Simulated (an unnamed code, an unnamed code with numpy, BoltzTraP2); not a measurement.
Records of electronic-structure calculations.

```xyz
3
Lattice="0.000 2.558 2.558 2.558 0.000 2.558 2.558 2.558 0.000" Properties=species:S:1:pos:R:3 pbc="T T T" subject="What limits the mobility in HfO2" method="DFT LDA, scalar-relativistic, plane waves, PAW" program="unnamed code and the unnamed code with numpy post-processing" settings_of_one_run="cutoff 420 eV, 8×8×8 k-mesh, fixed occupations" cost="3 runs, 25 s in all on 2 threads of Arm Neoverse V2, shared host (the runs of this entry)" notes="The continuum model cannot tell whether a carrier traps itself on a few atoms, as holes do in many halides and oxides. Two models stand side by side: the polaron model dresses the carrier and counts polar modes alone, while the relaxation-time model keeps the bare mass and adds acoustic and impurity scattering, so their mobilities need not agree. Hellwarth’s formula also reads low where kT is well under the phonon energy, by about 3kT/2ħω. These are closed-form models on parabolic, isotropic bands, good for trends. They leave out intervalley, optical deformation and piezoelectric scattering, so where polar coupling is weak the mobilities can be several times too high, for holes up to ten times. Semilocal functionals usually give gaps that are too small, and light masses that are too light along with them. Spin–orbit coupling is left out, which can shift and split bands of the heavier elements. The cell is held at the given size, where this functional leaves a pressure of -16.5 GPa; gaps, masses and elastic constants belong to that cell." electron_polaron="α = 2.11, binding 157 meV, Hellwarth mobility (polar modes) 19.4 cm²/Vs at 300 K" hole_polaron="α = 2.73, binding 206 meV, Hellwarth mobility (polar modes) 14.4 cm²/Vs at 300 K" electron_mobility_model_300_k_1e17_cm_minus3="71.4 cm²/Vs" hole_mobility_model_300_k_1e17_cm_minus3="58.3 cm²/Vs" electron_hydrogenic_level="3.03 meV, effective-mass donor or acceptor, conductivity mass and static constant" electron_bohr_radius="39.3 Å" hole_hydrogenic_level="2.67 meV, effective-mass donor or acceptor, conductivity mass and static constant" hole_bohr_radius="44.4 Å" froehlich_estimate_of_the_gap_shift="-349 meV, zero-point, weak-coupling estimate" wannier_exciton_binding="177, 1.42 meV, with eps_inf and with eps_static"
Hf    0.000    0.000    0.000
O     1.279    1.279    1.279
O     3.836    3.836    3.836
```

[Launcher and loader lines and one remark on files are left out of these logs.]

[Logs are printed without paths, hosts, clocks, repeated set-up lines and the standing remarks that a program may print on its own settings, such as how far it seeks lower states.]

[Hosts, paths, dates, database ids (printed as entryN), source tags and the programs' standing remarks are cut or masked in the printed files.]
